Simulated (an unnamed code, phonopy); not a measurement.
## How CaF2 (Fluorite, Fm-3m) expands on warming

Wanted: α(T), C_P(T) and B(T) of CaF2 (Fluorite) in the quasi-harmonic approximation.

Measurements to reproduce:
- heat capacity C_P per formula unit 68.7 J/mol/K near room temperature (given in “High-Throughput Prediction of Finite-Temperature Properties using the Quasi-Harmonic Approximation”, 2016, arXiv:1603.06924)

Method: DFT r2SCAN, scalar-relativistic, plane waves, PAW; PAW set soft_1, in the unnamed code.

Report form: the programs' logs are mostly left out.

### 1. Set-up

Symmetry: Fm-3m, No. 225, cubic system. Conventional cell: a = 5.462 Å, b = 5.462 Å, c = 5.462 Å, α = 90.00°, β = 90.00°, γ = 90.00°. Ca has 8 F at 2.37 Å nearest. F has 4 Ca at 2.37 Å nearest. Farther neighbours and most contacts between anions are not listed.

### 2. A first coarse run

A cheap single point shows whether the cell is a metal or an insulator and how far it is from rest; that sets the k-mesh and the occupations of what follows.

Contents of input.yaml:

```yaml
crystal:
  lattice:
    - [0.0, 2.731, 2.731]
    - [2.731, 0.0, 2.731]
    - [2.731, 2.731, 0.0]
  atoms:
    - { symbol: Ca, position: [0.0, 0.0, 0.0] }
    - { symbol: F, position: [0.25, 0.25, 0.25] }
    - { symbol: F, position: [0.75, 0.75, 0.75] }
kpoints:
  mp_grid: { grid: [6, 6, 6] }
hamiltonian:
  xc: r2scan
  pseudopotentials: { kind: paw, paw: { folder: soft_1 } }
scf:
  occupations: { method: gaussian, width: 0.1 }
  lower_state_search: "off"
output:
  forces: true
  stress: true
  eigenvalues: true
```

On the command line:

```bash
> dft run input.yaml --threads 18 --pin off --max-ram 92160MiB --backend cuda --events-out ev --progress --plain --runs-dir out --max-vram 78GiB
```

The job ended after 1.1 s (1 × NVIDIA GB200 with 18 threads of Arm Neoverse V2, shared host; peak memory 1.1 GiB; 1.8 s of CPU time).

Numbers from this step:

* pressure: -1.032 GPa
* gap on the k-mesh: 7.956 eV
* volume per atom: 13.58 Å³/atom

The start is under -1.0 GPa at this level and looks like an insulator or semiconductor on this mesh.

### 3. Finding the static equilibrium

The vibrations must be taken about the equilibrium of this functional, not about the starting cell, so the structure is relaxed.

input.yaml, the sections that differ from step 2:

```yaml
kpoints:
  mp_grid: { grid: [8, 8, 8] }
scf:
  occupations: { method: gaussian, width: 0.02 }
  lower_state_search: "off"
relax:
  adjacent_minimum: "off"
  f_tol: 0.005
  max_steps: 80
  cell: { stress_tol: 0.05 }
# crystal, hamiltonian, output: as in step 2
```

Wall time 3.2 s (1 × NVIDIA GB200 with 18 threads); peak memory 1.1 GiB; 5.7 s of CPU time.

Step by step:

| step | energy less that of the first step (eV) | largest force component (eV/Å) | pressure (GPa) | volume (Å³) |
| --- | --- | --- | --- | --- |
| 1 | 0.0000 | 0.0000 | -1.03 | 40.74 |
| 2 | -0.0019 | 0.0000 | -0.15 | 40.32 |
| 3 | -0.0020 | 0.0000 | 0.00 | 40.25 |
| 4* | -0.0016 | 0.0000 | 0.01 | 40.25 |

Relaxation steps marked * repeat the geometry before them on a plane-wave basis chosen anew for their cell, so energy and pressure can jump there.

Forces are held to the 48 operations that the run works with; a distortion that breaks them can't arise in this run.

| conventional cell, symmetrised | before | after | change |
| --- | --- | --- | --- |
| a (Å) | 5.462 | 5.440 | -0.4 % |
| b (Å) | 5.462 | 5.440 | -0.4 % |
| c (Å) | 5.462 | 5.440 | -0.4 % |
| volume (Å³/atom) | 13.58 | 13.42 | -1.2 % |

The relaxed structure:

```xyz
3
Lattice="0.0000 2.7201 2.7201 2.7201 0.0000 2.7201 2.7201 2.7201 0.0000" Properties=species:S:1:pos:R:3 pbc="T T T"
Ca    0.0000    0.0000    0.0000
F     1.3601    1.3601    1.3601
F     4.0802    4.0802    4.0802
```

This step gave:

* pressure: 0.01114 GPa
* gap on the k-mesh: 8.028 eV
* volume per atom: 13.42 Å³/atom

The relaxation ends with a pressure of 0.01 GPa.

### 4. Relaxing to small residual forces and stress

The thresholds are tightened for a last relaxation ahead of the phonons, and where mesh or smearing change with them the cell follows.

input.yaml, the sections that differ from step 3:

```yaml
crystal:
  lattice:
    - [0.0, 2.7201395411, 2.7201395411]
    - [2.7201395411, 0.0, 2.7201395411]
    - [2.7201395411, 2.7201395411, 0.0]
  atoms:
    - { symbol: Ca, position: [0.0, 0.0, 0.0] }
    - { symbol: F, position: [0.25, 0.25, 0.25] }
    - { symbol: F, position: [0.75, 0.75, 0.75] }
scf:
  occupations: { method: fixed }
  lower_state_search: "off"
relax:
  adjacent_minimum: "off"
  f_tol: 0.001
  max_steps: 60
  cell: { stress_tol: 0.01 }
# kpoints, hamiltonian, output: as in step 3
```

The job ended after 2.7 s (1 × NVIDIA GB200 with 18 threads; peak memory 1.1 GiB).

Little changed from the start: no atom moved by 0.005 Å and no cell edge by 0.1 %.

This step gave:

```yaml
pressure: 0.001592 GPa
gap_on_the_k_mesh: 8.027 eV
```

The residual pressure is 0.0016 GPa, small enough for phonons.

### 5. Phonons on strained cells

The study relaxes the crystal at several strains, solves the phonons on some of them and minimises the free energy at each temperature (static energy, vibrations, the electrons in a metal, and PV under a set pressure); the q-mesh sets how far the force constants reach.

input.yaml, the sections that differ from step 4:

```yaml
crystal:
  lattice:
    - [0.0, 2.7202361426, 2.7202361426]
    - [2.7202361426, 0.0, 2.7202361426]
    - [2.7202361426, 2.7202361426, 0.0]
  atoms:
    - { symbol: Ca, position: [0.0, 0.0, 0.0] }
    - { symbol: F, position: [0.25, 0.25, 0.25] }
    - { symbol: F, position: [0.75, 0.75, 0.75] }
output:
  eigenvalues: true
phonons:
  method: dfpt
  qmesh: [4, 4, 4]
  temperatures: { t_max: 800.0, t_step: 50 }
  thermal_expansion: {}
# kpoints, hamiltonian, scf: as in step 4
# relax: removed
```

It took 6.9 min on 1 × NVIDIA GB200 with 18 threads; peak memory 6.9 GiB; 87 min of CPU time.

This step gave:

```
pressure                                         : -0.02908 GPa
volume expansion coefficient at 298 K            : 60.55 1e-6/K
C_P at 298 K                                     : 22.65 J/mol-atom/K
entropy at 298 K                                 : 23.45 J/mol-atom/K
isothermal bulk modulus at 298 K                 : 79.92 GPa
Grüneisen parameter at 298 K                     : 1.821
volume at 298 K                                  : 13.70 Å³/atom
principal linear expansion coefficients at 298 K : 20.18, 20.18, 20.18 1e-6/K
```

Strained cells of the study; zero-point energy where phonons were solved; the pressures are stresses at a fixed cutoff and can carry an offset from the finite basis. Expansion cells, by row:

| cell | \|a\| (Å) | \|b\| (Å) | \|c\| (Å) | V (Å³/atom) | E - E_lowest (meV/atom) | pressure, compression positive (GPa) | gap (eV) | zero-point energy (meV/atom) |
| --- | --- | --- | --- | --- | --- | --- | --- | --- |
| 1 | 3.847 | 3.847 | 3.847 | 13.42 | 0.001 | -0.156 | 8.027 | - |
| 2 | 3.878 | 3.878 | 3.878 | 13.74 | 2.162 | -2.177 | 7.885 | - |
| 3 | 3.816 | 3.816 | 3.816 | 13.1 | 2.133 | 2.095 | 8.171 | - |
| 4 | 3.847 | 3.847 | 3.847 | 13.42 | 0 | -0.149 | 8.027 | 48.18 |
| 5 | 3.866 | 3.866 | 3.866 | 13.62 | 0.863 | -1.44 | 7.938 | 46.96 |
| 6 | 3.894 | 3.894 | 3.894 | 13.92 | 4.993 | -3.17 | 7.81 | 45.19 |
| 7 | 3.918 | 3.918 | 3.918 | 14.18 | 11 | -4.497 | 7.703 | 43.7 |
| 8 | 3.942 | 3.942 | 3.942 | 14.44 | 19.23 | -5.71 | 7.599 | 42.22 |
| 9 | 3.809 | 3.809 | 3.809 | 13.02 | 3.4 | 2.708 | 8.209 | - |
| 10 | 3.828 | 3.828 | 3.828 | 13.22 | 0.835 | 1.232 | 8.117 | - |
| 11 | 3.974 | 3.974 | 3.974 | 14.79 | 33.03 | -7.129 | 7.465 | - |

Quasi-harmonic; a, b, c are the run's own cell vectors. Expansion, by row:

| T (K) | a (Å) | b (Å) | c (Å) | alpha (deg) | beta (deg) | gamma (deg) | cell volume (Å³/cell) | alpha_a (1e-6/K) | alpha_b (1e-6/K) | alpha_c (1e-6/K) | alpha_V (1e-6/K) | C_P (J/mol-atom/K) | C_V (J/mol-atom/K) | S (J/mol-atom/K) | B_T (GPa) | B_S (GPa) | Grueneisen | extrapolation | fit error (1e-6/K) |
| --- | --- | --- | --- | --- | --- | --- | --- | --- | --- | --- | --- | --- | --- | --- | --- | --- | --- | --- | --- |
| 0 | 3.861 | 3.861 | 3.861 | 60 | 60 | 60 | 40.69 | 0 | 0 | 0 | 0 | 0 | 0 | 0 | 86.52 | 86.52 | - | 0 | 0 |
| 50 | 3.861 | 3.861 | 3.861 | 60 | 60 | 60 | 40.69 | 1.86 | 1.86 | 1.86 | 5.59 | 2.4 | 2.398 | 0.792 | 86.44 | 86.48 | 1.645 | 0 | 0.01 |
| 100 | 3.862 | 3.862 | 3.862 | 60 | 60 | 60 | 40.73 | 8.54 | 8.54 | 8.54 | 25.62 | 9.982 | 9.936 | 4.745 | 85.72 | 86.12 | 1.807 | 0 | 0.02 |
| 150 | 3.864 | 3.864 | 3.864 | 60 | 60 | 60 | 40.79 | 13.62 | 13.62 | 13.62 | 40.86 | 15.78 | 15.61 | 9.982 | 84.49 | 85.43 | 1.812 | 0 | 0.04 |
| 200 | 3.867 | 3.867 | 3.867 | 60 | 60 | 60 | 40.89 | 16.73 | 16.73 | 16.73 | 50.19 | 19.23 | 18.89 | 15.04 | 83.04 | 84.55 | 1.811 | 0 | 0.05 |
| 250 | 3.87 | 3.87 | 3.87 | 60 | 60 | 60 | 41 | 18.76 | 18.76 | 18.76 | 56.27 | 21.33 | 20.8 | 19.57 | 81.49 | 83.57 | 1.814 | 0 | 0.04 |
| 298.1 | 3.874 | 3.874 | 3.874 | 60 | 60 | 60 | 41.11 | 20.18 | 20.18 | 20.18 | 60.55 | 22.65 | 21.93 | 23.45 | 79.91 | 82.54 | 1.821 | 0 | 0.03 |
| 300 | 3.874 | 3.874 | 3.874 | 60 | 60 | 60 | 41.12 | 20.23 | 20.23 | 20.23 | 60.7 | 22.69 | 21.96 | 23.59 | 79.85 | 82.5 | 1.821 | 0 | 0.03 |
| 350 | 3.878 | 3.878 | 3.878 | 60 | 60 | 60 | 41.25 | 21.43 | 21.43 | 21.43 | 64.29 | 23.65 | 22.72 | 27.16 | 78.15 | 81.37 | 1.831 | 0 | 0.03 |
| 400 | 3.882 | 3.882 | 3.882 | 60 | 60 | 60 | 41.38 | 22.49 | 22.49 | 22.49 | 67.46 | 24.38 | 23.23 | 30.37 | 76.38 | 80.18 | 1.843 | 0 | 0.06 |
| 450 | 3.887 | 3.887 | 3.887 | 60 | 60 | 60 | 41.53 | 23.48 | 23.48 | 23.48 | 70.45 | 24.97 | 23.59 | 33.28 | 74.55 | 78.93 | 1.856 | 0 | 0.09 |
| 500 | 3.892 | 3.892 | 3.892 | 60 | 60 | 60 | 41.67 | 24.47 | 24.47 | 24.47 | 73.41 | 25.48 | 23.85 | 35.94 | 72.65 | 77.64 | 1.871 | 0 | 0.12 |
| 550 | 3.896 | 3.896 | 3.896 | 60 | 60 | 60 | 41.83 | 25.48 | 25.48 | 25.48 | 76.45 | 25.95 | 24.04 | 38.39 | 70.68 | 76.29 | 1.887 | 0 | 0.15 |
| 600 | 3.902 | 3.902 | 3.902 | 60 | 60 | 60 | 41.99 | 26.55 | 26.55 | 26.55 | 79.65 | 26.39 | 24.19 | 40.66 | 68.64 | 74.89 | 1.905 | 0 | 0.16 |
| 650 | 3.907 | 3.907 | 3.907 | 60 | 60 | 60 | 42.17 | 27.7 | 27.7 | 27.7 | 83.09 | 26.84 | 24.31 | 42.8 | 66.52 | 73.43 | 1.924 | 0 | 0.14 |
| 700 | 3.912 | 3.912 | 3.912 | 60 | 60 | 60 | 42.35 | 28.94 | 28.94 | 28.94 | 86.83 | 27.29 | 24.4 | 44.8 | 64.32 | 71.92 | 1.945 | 0 | 0.07 |
| 750 | 3.918 | 3.918 | 3.918 | 60 | 60 | 60 | 42.53 | 30.33 | 30.33 | 30.33 | 90.98 | 27.77 | 24.48 | 46.7 | 62.03 | 70.36 | 1.968 | 0 | 0.13 |
| 800 | 3.924 | 3.924 | 3.924 | 60 | 60 | 60 | 42.73 | 31.87 | 31.87 | 31.87 | 95.61 | 28.28 | 24.54 | 48.51 | 59.64 | 68.73 | 1.993 | 0 | 0.37 |

Expansion coefficient against temperature; values in 1e-6/K:

| temperature (K) | volume | principal 1 |
| --- | --- | --- |
| 0 | 0 | 0 |
| 50 | 5.59 | 1.86 |
| 100 | 25.6 | 8.54 |
| 150 | 40.9 | 13.6 |
| 200 | 50.2 | 16.7 |
| 250 | 56.3 | 18.8 |
| 298 | 60.5 | 20.2 |
| 300 | 60.7 | 20.2 |
| 350 | 64.3 | 21.4 |
| 400 | 67.5 | 22.5 |
| 450 | 70.5 | 23.5 |
| 500 | 73.4 | 24.5 |
| 550 | 76.5 | 25.5 |
| 600 | 79.7 | 26.6 |
| 650 | 83.1 | 27.7 |
| 700 | 86.8 | 28.9 |
| 750 | 91.0 | 30.3 |
| 800 | 95.6 | 31.9 |

At 298 K the volume expansion is 60.6 × 10⁻⁶/K and B_T is 79.9 GPa. The program raised the cutoff to 580 eV by itself: with no cutoff typed, the study takes about 1.16 times the default for its relaxations and scales it with the volume for the phonons.

### 6. Free-energy fit

This step: DFT r2SCAN, scalar-relativistic, plane waves, PAW; PAW set soft_1 (phonopy 4.10.0).

Numbers from this step:

| Item | Value |
| --- | --- |
| volume expansion coefficient at 300 K | 60.71 1e-6/K |
| isothermal bulk modulus at 300 K | 79.66 GPa |
| C_P at 300 K | 22.73 J/mol-atom/K |
| Grüneisen parameter at 300 K | 1.817 |

The energy (each curve on its own zero) by volume; values in meV/atom:

| volume (Å³/atom) | static | F at 0 K | F at 300 K | F at 800 K |
| --- | --- | --- | --- | --- |
| 13.418 | 0 | 2.93 | 5.74 | 14.0 |
| 13.620 | 0.86 | 2.57 | 4.31 | 9.3 |
| 13.921 | 4.99 | 4.93 | 4.99 | 5.05 |
| 14.180 | 11 | 9.46 | 7.98 | 3.66 |
| 14.443 | 19.2 | 16.2 | 13.1 | 4.11 |

Phonopy-qha, vinet fit of F(V) at each temperature. Qha vinet, by row:

| T (K) | fitted volume (Å³/atom) | alpha_V (1e-6/K) | B_T (GPa) | C_P (J/mol-atom/K) | Grueneisen |
| --- | --- | --- | --- | --- | --- |
| 100 | 13.57 | 24.77 | 85.35 | 9.582 | 1.739 |
| 150 | 13.6 | 40.03 | 84.15 | 15.62 | 1.768 |
| 200 | 13.63 | 49.83 | 82.75 | 19.21 | 1.792 |
| 250 | 13.67 | 56.16 | 81.25 | 21.36 | 1.806 |
| 300 | 13.71 | 60.71 | 79.66 | 22.73 | 1.817 |
| 350 | 13.75 | 64.34 | 78 | 23.7 | 1.829 |
| 400 | 13.79 | 67.51 | 76.29 | 24.42 | 1.842 |
| 450 | 13.84 | 70.48 | 74.5 | 25.01 | 1.856 |
| 500 | 13.89 | 73.42 | 72.66 | 25.52 | 1.871 |
| 550 | 13.94 | 76.41 | 70.75 | 25.98 | 1.888 |
| 600 | 14 | 79.55 | 68.77 | 26.41 | 1.906 |
| 650 | 14.06 | 82.9 | 66.72 | 26.85 | 1.926 |
| 700 | 14.12 | 86.53 | 64.6 | 27.3 | 1.947 |
| 750 | 14.18 | 90.51 | 62.41 | 27.76 | 1.97 |

Volume expansion coefficient against temperature; values in 1e-6/K:

| temperature (K) | phonopy-qha, Vinet | unnamed code's own study |
| --- | --- | --- |
| 100 | 24.8 | 25.6 |
| 150 | 40.0 | 40.9 |
| 200 | 49.8 | 50.2 |
| 250 | 56.2 | 56.3 |
| 300 | 60.7 | 60.7 |
| 350 | 64.3 | 64.3 |
| 400 | 67.5 | 67.5 |
| 450 | 70.5 | 70.5 |
| 500 | 73.4 | 73.4 |
| 550 | 76.4 | 76.5 |
| 600 | 79.5 | 79.7 |
| 650 | 82.9 | 83.1 |
| 700 | 86.5 | 86.8 |
| 750 | 90.5 | 91.0 |

The fit gives a volume expansion of 60.7 × 10⁻⁶/K at 300 K, against 60.6 at 298 K from the study itself, whose static fit uses more cells.

### 7. What came out

```json
{
 "settings of these figures": "r2SCAN, 580 eV, k 8×8×8, q 4×4×4",
 "volume expansion coefficient at 298 K": "60.55 1e-6/K",
 "C_P at 298 K": "22.65 J/mol-atom/K",
 "entropy at 298 K": "23.45 J/mol-atom/K",
 "isothermal bulk modulus at 298 K": "79.92 GPa",
 "Grüneisen parameter at 298 K": "1.821",
 "volume at 298 K": "13.70 Å³/atom",
 "principal linear expansion coefficients at 298 K": "20.18, 20.18, 20.18 1e-6/K"
}
```

**Reading.** Near room temperature CaF2 (Fluorite) expands by 60.6 × 10⁻⁶/K in volume by r2SCAN, with C_P = 22.6 J/(mol K) per mole of atoms and B_T = 79.9 GPa. C_P at room temperature is 91 % of the classical 3R an atom; C_V is 88 %, and the rest is expansion work. A measured heat capacity per formula unit near room temperature is 68.7 J/mol/K (arXiv:1603.06924); the calculated 67.9 J/mol/K differs by -1 %. The interpolation has no quadrupole term, so branches near the zone centre are less sure, since this crystal has sites that are not centres of inversion. The PAW files were made for PBE and are used here under another functional, for which the program regenerates the frozen cores.

[Logs are printed without paths, hosts, clocks, repeated set-up lines and the standing remarks that a program may print on its own settings, such as how far it seeks lower states.]

[Hosts, paths, dates, database ids (printed as entryN), source tags and the programs' standing remarks are cut or masked in the printed files.]

[A step with changed settings may run another functional than the one named; its input shows which.]
